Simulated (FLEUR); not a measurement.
# MnCuO2 (Crednerite): parallel and opposed starts, part 2 of 2

Aim: find out whether MnCuO2 (Crednerite) carries moments, and which collinear order costs least.

FLEUR MaX-R8.1; PBE with U = 6 eV on Cu d and U = 4 eV on Mn d; all-electron FLAPW, Dirac cores, scalar-relativistic bands.

So far, largest spin moment in the muffin-tin sphere (μB): step 2 (order 1, typed as ferro ++) 3.63; step 3 (run 2 (antiferro q=(0,0,1/2) +-+-)) 3.63; step 4 (order 3, typed as antiferro q=(1/2,1/2,0) +--+) 3.58.

The database entry behind the starting cell differs from later determinations by our own check (a about 1 % short, old inner coordinates), so it need not match the best structure at ambient conditions.

## 5. Run 4 (antiferro q=(0,1/2,0) +-+-)

This order needs a doubled cell of 8 atoms. The mesh is halved along the doubled vector, so that both cells sample the same points. The k list default-1 (kpts.xml, not shown) is a Γ-centred 10×5×4 mesh. The seed on Cu dies away in this run, so the pattern is judged on the other seeded atoms.

inp.xml

```
<?xml version="1.0" encoding="UTF-8" standalone="no"?>
<fleurInput fleurInputVersion="0.39">
   <comment>
      MnCuO2
   </comment>
   <calculationSetup>
      <cutoffs Kmax="4.4" Gmax="13.2" GmaxXC="13.2" numbands="0"/>
      <scfLoop itmax="120" minDistance="0.0001" maxIterBroyd="15" imix="Anderson" alpha="0.05" precondParam="0.0" spinf="2.0" sdNocoIR="T"/>
      <coreElectrons ctail="T" frcor="F" kcrel="0" coretail_lmax="0"/>
      <xcFunctional name="pbe" relativisticCorrections="F"/>
      <magnetism jspins="2"/>
      <soc l_soc="F" theta="0.0" phi="0.0" spav="F"/>
      <expertModes spex="0" secvar="F"/>
      <geometryOptimization l_f="F" forcealpha="1.0" forcemix="BFGS" epsdisp="0.00001" epsforce="0.00001"/>
      <ldaU l_linMix="F" mixParam="0.05" spinf="1.0"/>
   </calculationSetup>
   <cell>
      <bzIntegration valenceElectrons="76.0" mode="hist" fermiSmearingEnergy="0.00183747">
         <kPointListSelection listName="default-1"/>
         <xi:include xmlns:xi="http://www.w3.org/2001/XInclude" href="kpts.xml"> </xi:include>
      </bzIntegration>
      <xi:include xmlns:xi="http://www.w3.org/2001/XInclude" href="sym.xml"> </xi:include>
      <bulkLattice scale="1.0">
         <bravaisMatrix>
            <row-1>    5.2250927345190004    -2.7249850716731996     0.0000000000000000</row-1>
            <row-2>   10.4501854690380007     5.4499701433463992     0.0000000000000000</row-2>
            <row-3>   -2.8094654196139293     0.0000000000000000    10.7857038621951915</row-3>
         </bravaisMatrix>
      </bulkLattice>
   </cell>
   <atomSpecies>
      <species name="Manganese 4.501" element="Mn" atomicNumber="25">
         <mtSphere radius="2.11" gridPoints="697" logIncrement="0.017"/>
         <atomicCutoffs lmax="8" lnonsphr="6"/>
         <electronConfig flipSpins="F">
            <coreConfig>(1s1/2) (2s1/2) (2p1/2) (2p3/2)</coreConfig>
            <valenceConfig>(3s1/2) (3p1/2) (3p3/2) (4s1/2) (3d3/2) (3d5/2)</valenceConfig>
            <stateOccupation state="(3d3/2)" spinUp="1.7505" spinDown="0.2495"/>
            <stateOccupation state="(3d5/2)" spinUp="3.0" spinDown="0.0"/>
         </electronConfig>
         <energyParameters s="4" p="4" d="3" f="4"/>
         <ldaU l="2" U="4.0" J="0.0" l_amf="F"/>
         <lo type="SCLO" l="0" n="3" eDeriv="0"/>
         <lo type="SCLO" l="1" n="3" eDeriv="0"/>
      </species>
      <species name="Manganese -4.501" element="Mn" atomicNumber="25">
         <mtSphere radius="2.11" gridPoints="697" logIncrement="0.017"/>
         <atomicCutoffs lmax="8" lnonsphr="6"/>
         <electronConfig flipSpins="F">
            <coreConfig>(1s1/2) (2s1/2) (2p1/2) (2p3/2)</coreConfig>
            <valenceConfig>(3s1/2) (3p1/2) (3p3/2) (4s1/2) (3d3/2) (3d5/2)</valenceConfig>
            <stateOccupation state="(3d3/2)" spinUp="0.2495" spinDown="1.7505"/>
            <stateOccupation state="(3d5/2)" spinUp="0.0" spinDown="3.0"/>
         </electronConfig>
         <energyParameters s="4" p="4" d="3" f="4"/>
         <ldaU l="2" U="4.0" J="0.0" l_amf="F"/>
         <lo type="SCLO" l="0" n="3" eDeriv="0"/>
         <lo type="SCLO" l="1" n="3" eDeriv="0"/>
      </species>
      <species name="Copper (Cu1.000" element="Cu" atomicNumber="29">
         <mtSphere radius="2.57" gridPoints="849" logIncrement="0.015"/>
         <atomicCutoffs lmax="10" lnonsphr="8"/>
         <electronConfig flipSpins="F">
            <coreConfig>(1s1/2) (2s1/2) (2p1/2) (2p3/2) (3s1/2) (3p1/2) (3p3/2)</coreConfig>
            <valenceConfig>(4s1/2) (3d3/2) (3d5/2)</valenceConfig>
            <stateOccupation state="(4s1/2)" spinUp="1.0" spinDown="0.0"/>
         </electronConfig>
         <energyParameters s="4" p="4" d="3" f="4"/>
         <ldaU l="2" U="6.0" J="0.0" l_amf="F"/>
      </species>
      <species name="Copper (Cu-1.000" element="Cu" atomicNumber="29">
         <mtSphere radius="2.57" gridPoints="849" logIncrement="0.015"/>
         <atomicCutoffs lmax="10" lnonsphr="8"/>
         <electronConfig flipSpins="F">
            <coreConfig>(1s1/2) (2s1/2) (2p1/2) (2p3/2) (3s1/2) (3p1/2) (3p3/2)</coreConfig>
            <valenceConfig>(4s1/2) (3d3/2) (3d5/2)</valenceConfig>
            <stateOccupation state="(4s1/2)" spinUp="0.0" spinDown="1.0"/>
         </electronConfig>
         <energyParameters s="4" p="4" d="3" f="4"/>
         <ldaU l="2" U="6.0" J="0.0" l_amf="F"/>
      </species>
      <species name="Oxygen (O)" element="O" atomicNumber="8">
         <mtSphere radius="1.19" gridPoints="395" logIncrement="0.026"/>
         <atomicCutoffs lmax="6" lnonsphr="4"/>
         <electronConfig flipSpins="F">
            <coreConfig>(1s1/2)</coreConfig>
            <valenceConfig>(2s1/2) (2p1/2) (2p3/2)</valenceConfig>
            <stateOccupation state="(2p1/2)" spinUp="0.666667" spinDown="0.666667"/>
            <stateOccupation state="(2p3/2)" spinUp="1.333333" spinDown="1.333333"/>
         </electronConfig>
         <energyParameters s="2" p="2" d="3" f="4"/>
      </species>
   </atomSpecies>
   <atomGroups>
      <atomGroup species="Manganese 4.501">
         <relPos label="                   1">.0000000000 .0000000000 .0000000000</relPos>
         <force calculate="T" relaxXYZ="TTT"/>
      </atomGroup>
      <atomGroup species="Manganese -4.501">
         <relPos label="                   2">.0000000000 1.000/2.000 .0000000000</relPos>
         <force calculate="T" relaxXYZ="TTT"/>
      </atomGroup>
      <atomGroup species="Copper (Cu1.000">
         <relPos label="                   3">1.000/2.000 1.000/4.000 1.000/2.000</relPos>
         <force calculate="T" relaxXYZ="TTT"/>
      </atomGroup>
      <atomGroup species="Copper (Cu-1.000">
         <relPos label="                   4">1.000/2.000 -1.000/4.000 1.000/2.000</relPos>
         <force calculate="T" relaxXYZ="TTT"/>
      </atomGroup>
      <atomGroup species="Oxygen (O)">
         <relPos label="                   5">.4160000000 .2080000000 .1430000000</relPos>
         <force calculate="T" relaxXYZ="TTT"/>
      </atomGroup>
      <atomGroup species="Oxygen (O)">
         <relPos label="                   6">.4160000000 -.2920000000 .1430000000</relPos>
         <force calculate="T" relaxXYZ="TTT"/>
      </atomGroup>
      <atomGroup species="Oxygen (O)">
         <relPos label="                   7">-.4160000000 .2920000000 -.1430000000</relPos>
         <force calculate="T" relaxXYZ="TTT"/>
      </atomGroup>
      <atomGroup species="Oxygen (O)">
         <relPos label="                   8">-.4160000000 -.2080000000 -.1430000000</relPos>
         <force calculate="T" relaxXYZ="TTT"/>
      </atomGroup>
   </atomGroups>
   <output dos="F" band="F" slice="F">
      <bandDOS minEnergy="-.5*Htr" maxEnergy="0.5*Htr" sigma="0.015" storeEVData="T"/>
      <plotting iplot="0" polar="F">
         <plot TwoD="T" vec1="  1.0  0.0  0.0" vec2="  0.0  1.0  0.0" vec3="  0.0  0.0  1.0" zero="  0.0  0.0  0.0" file="plot"/>
      </plotting>
      <moessbauerParams electricFieldGradient="F" isomerShift="F" coreHyperfine="F" valenceHyperfine="F"/>
   </output>
</fleurInput>
```

crystal.txt

```
MnCuO2
&input film=F cartesian=F /
2.76500000000  -1.44200000000  0.00000000000
5.53000000000  2.88400000000  0.00000000000
-1.48670507490  0.00000000000  5.70754868750
1.8897261246
1.0 1.0 1.0

8
25 0.00000000000  0.00000000000  0.00000000000 : 4.501
25 0.00000000000  0.50000000000  0.00000000000 : -4.501
29 0.50000000000  0.25000000000  0.50000000000 : 1.000
29 0.50000000000  0.75000000000  0.50000000000 : -1.000
8 0.41600000000  0.20800000000  0.14300000000
8 0.41600000000  0.70800000000  0.14300000000
8 0.58400000000  0.29200000000  0.85700000000
8 0.58400000000  0.79200000000  0.85700000000

&kpt div1=10 div2=5 div3=4 gamma=T /
```

The run is started by

```sh
$ OMP_NUM_THREADS=1 inpgen -f crystal.txt > inpgen.log  # inp.xml is then edited as shown
$ OMP_NUM_THREADS=1 mpirun -n 4 fleur_MPI > fleur.log
```

The job ended after 26 min (4 MPI ranks of Arm Neoverse V1, shared host; peak memory 1.6 GiB; 1.7 h of CPU time).

Read from the output:

```yaml
free_energy: -161307.0940 eV
program_s_band_gap_on_this_mesh_in_a_metal_only_a_level_spacing: 0.7641 eV
magnetization: 0 μB
final_state: antiferromagnetic
largest_moment: 3.548 μB
```

It lies 50.7 meV a seeded atom under the first start, and its largest moment is 3.55 μB against 3.63 μB.

## 6. Start 5: no spin polarisation

A spinless run shows what the cell costs with no moments; under a U that can hold a penalty on part-filled orbitals beside the lost exchange.

The k list default-1 (kpts.xml, not shown) is a Γ-centred 10×10×4 mesh.

inp.xml

```
<?xml version="1.0" encoding="UTF-8" standalone="no"?>
<fleurInput fleurInputVersion="0.39">
   <comment>
      MnCuO2
   </comment>
   <calculationSetup>
      <cutoffs Kmax="4.4" Gmax="13.2" GmaxXC="13.2" numbands="0"/>
      <scfLoop itmax="120" minDistance="0.0001" maxIterBroyd="15" imix="Anderson" alpha="0.05" precondParam="0.0" spinf="2.0" sdNocoIR="T"/>
      <coreElectrons ctail="T" frcor="F" kcrel="0" coretail_lmax="0"/>
      <xcFunctional name="pbe" relativisticCorrections="F"/>
      <magnetism jspins="1"/>
      <soc l_soc="F" theta="0.0" phi="0.0" spav="F"/>
      <expertModes spex="0" secvar="F"/>
      <geometryOptimization l_f="F" forcealpha="1.0" forcemix="BFGS" epsdisp="0.00001" epsforce="0.00001"/>
      <ldaU l_linMix="F" mixParam="0.05" spinf="1.0"/>
   </calculationSetup>
   <cell>
      <bzIntegration valenceElectrons="38.0" mode="hist" fermiSmearingEnergy="0.00183747">
         <kPointListSelection listName="default-1"/>
         <xi:include xmlns:xi="http://www.w3.org/2001/XInclude" href="kpts.xml"> </xi:include>
      </bzIntegration>
      <xi:include xmlns:xi="http://www.w3.org/2001/XInclude" href="sym.xml"> </xi:include>
      <bulkLattice scale="1.0">
         <bravaisMatrix>
            <row-1>    5.2250927345190004    -2.7249850716731996     0.0000000000000000</row-1>
            <row-2>    5.2250927345190004     2.7249850716731996     0.0000000000000000</row-2>
            <row-3>   -2.8094654196139293     0.0000000000000000    10.7857038621951915</row-3>
         </bravaisMatrix>
      </bulkLattice>
   </cell>
   <atomSpecies>
      <species name="Manganese (Mn)" element="Mn" atomicNumber="25">
         <mtSphere radius="2.11" gridPoints="697" logIncrement="0.017"/>
         <atomicCutoffs lmax="8" lnonsphr="6"/>
         <electronConfig flipSpins="F">
            <coreConfig>(1s1/2) (2s1/2) (2p1/2) (2p3/2)</coreConfig>
            <valenceConfig>(3s1/2) (3p1/2) (3p3/2) (4s1/2) (3d3/2) (3d5/2)</valenceConfig>
            <stateOccupation state="(3d3/2)" spinUp="1.000000" spinDown="1.000000"/>
            <stateOccupation state="(3d5/2)" spinUp="1.500000" spinDown="1.500000"/>
         </electronConfig>
         <energyParameters s="4" p="4" d="3" f="4"/>
         <ldaU l="2" U="4.0" J="0.0" l_amf="F"/>
         <lo type="SCLO" l="0" n="3" eDeriv="0"/>
         <lo type="SCLO" l="1" n="3" eDeriv="0"/>
      </species>
      <species name="Copper (Cu)" element="Cu" atomicNumber="29">
         <mtSphere radius="2.57" gridPoints="849" logIncrement="0.015"/>
         <atomicCutoffs lmax="10" lnonsphr="8"/>
         <electronConfig flipSpins="F">
            <coreConfig>(1s1/2) (2s1/2) (2p1/2) (2p3/2) (3s1/2) (3p1/2) (3p3/2)</coreConfig>
            <valenceConfig>(4s1/2) (3d3/2) (3d5/2)</valenceConfig>
            <stateOccupation state="(4s1/2)" spinUp="0.500000" spinDown="0.500000"/>
         </electronConfig>
         <energyParameters s="4" p="4" d="3" f="4"/>
         <ldaU l="2" U="6.0" J="0.0" l_amf="F"/>
      </species>
      <species name="Oxygen (O)" element="O" atomicNumber="8">
         <mtSphere radius="1.19" gridPoints="395" logIncrement="0.026"/>
         <atomicCutoffs lmax="6" lnonsphr="4"/>
         <electronConfig flipSpins="F">
            <coreConfig>(1s1/2)</coreConfig>
            <valenceConfig>(2s1/2) (2p1/2) (2p3/2)</valenceConfig>
            <stateOccupation state="(2p1/2)" spinUp="0.666667" spinDown="0.666667"/>
            <stateOccupation state="(2p3/2)" spinUp="1.333333" spinDown="1.333333"/>
         </electronConfig>
         <energyParameters s="2" p="2" d="3" f="4"/>
      </species>
   </atomSpecies>
   <atomGroups>
      <atomGroup species="Manganese (Mn)">
         <relPos label="                   1">.0000000000 .0000000000 .0000000000</relPos>
         <force calculate="T" relaxXYZ="TTT"/>
      </atomGroup>
      <atomGroup species="Copper (Cu)">
         <relPos label="                   2">1.000/2.000 1.000/2.000 1.000/2.000</relPos>
         <force calculate="T" relaxXYZ="TTT"/>
      </atomGroup>
      <atomGroup species="Oxygen (O)">
         <relPos label="                   3">.4160000000 .4160000000 .1430000000</relPos>
         <relPos label="                   4">-.4160000000 -.4160000000 -.1430000000</relPos>
         <force calculate="T" relaxXYZ="TTT"/>
      </atomGroup>
   </atomGroups>
   <output dos="F" band="F" slice="F">
      <bandDOS minEnergy="-.5*Htr" maxEnergy="0.5*Htr" sigma="0.015" storeEVData="T"/>
      <plotting iplot="0" polar="F">
         <plot TwoD="T" vec1="  1.0  0.0  0.0" vec2="  0.0  1.0  0.0" vec3="  0.0  0.0  1.0" zero="  0.0  0.0  0.0" file="plot"/>
      </plotting>
      <moessbauerParams electricFieldGradient="F" isomerShift="F" coreHyperfine="F" valenceHyperfine="F"/>
   </output>
</fleurInput>
```

crystal.txt

```
MnCuO2
&input film=F cartesian=F /
2.76500000000  -1.44200000000  0.00000000000
2.76500000000  1.44200000000  0.00000000000
-1.48670507490  0.00000000000  5.70754868750
1.8897261246
1.0 1.0 1.0

4
25 0.00000000000  0.00000000000  0.00000000000
29 0.50000000000  0.50000000000  0.50000000000
8 0.41600000000  0.41600000000  0.14300000000
8 0.58400000000  0.58400000000  0.85700000000

&kpt div1=10 div2=10 div3=4 gamma=T /
```

It took 4.5 min on 4 MPI ranks; peak memory 0.29 GiB; 18 min of CPU time.

Read from the output:

```
free energy                                                       : -80650.2617 eV
program's band gap on this mesh (in a metal only a level spacing) : 0.003501 eV
final state                                                       : non-magnetic (no spin polarisation)
```

It lies 1592 meV a seeded atom over the first start.

## 7. Energies of the orders

Free energies are divided by the number of seeded atoms, so that cells of unlike size compare. The count holds Cu, whose seed died away. Wavevectors q in the names are fractions of the primitive cell's reciprocal vectors.

Orders:

```tsv
start	final state	typed order kept	energy over the lowest (meV a seeded atom)	largest sphere moment (μB)	net moment (μB a primitive cell)	mesh matched	CPU time (s)
ferro ++	ferromagnetic	yes	50.72	3.632	3.989	yes	576.8
antiferro q=(0,0,1/2) +-+-	antiferromagnetic	yes	48.81	3.63	0	yes	4056
antiferro q=(1/2,1/2,0) +--+	antiferromagnetic	yes	36.21	3.584	0	yes	3235
antiferro q=(0,1/2,0) +-+-	antiferromagnetic	yes	0	3.548	0	yes	6243
no spin polarisation	non-magnetic	-	1643	0	0	yes	1080
```

## 8. What came out

| Item | Value |
| --- | --- |
| lowest state found | antiferromagnetic (typed antiferro q=(0,1/2,0) +-+-) |
| largest site spin moment | 3.55 μB |
| next finished state | antiferromagnetic, 36.2 meV a seeded atom higher |
| spinless run over the lowest (under a U no clean measure of the moments) | 1643 meV a seeded atom |

What this shows: The lowest state found is antiferromagnetic, reached from the start antiferro q=(0,1/2,0) +-+-, with moments up to 3.55 μB. The next finished state costs 36 meV a seeded atom. Under a U a spinless run can be left with part-filled orbitals, which the U penalises, or fall into a low-spin state, so its energy is no clean measure of what the moments gain. Only 5 starts were tried; other patterns of signs, canted and longer-period orders were not. Under a U the differences between the orders can hold more than exchange, though the occupations look alike: the program's gaps run from 0.04 to 0.94 eV.

[Logs and program files are shortened in this print: banners, set-up blocks, solver, clock and traceback lines can be left out without a mark of their own.]

[Logs are printed without paths, hosts, clocks, repeated set-up lines and the standing remarks that a program may print on its own settings, such as how far it seeks lower states.]

[Hosts, paths, dates, database ids (printed as entryN), source tags and the programs' standing remarks are cut or masked in the printed files.]

[Where a cell is said to come from a database of computed structures, the database is the Materials Project.]
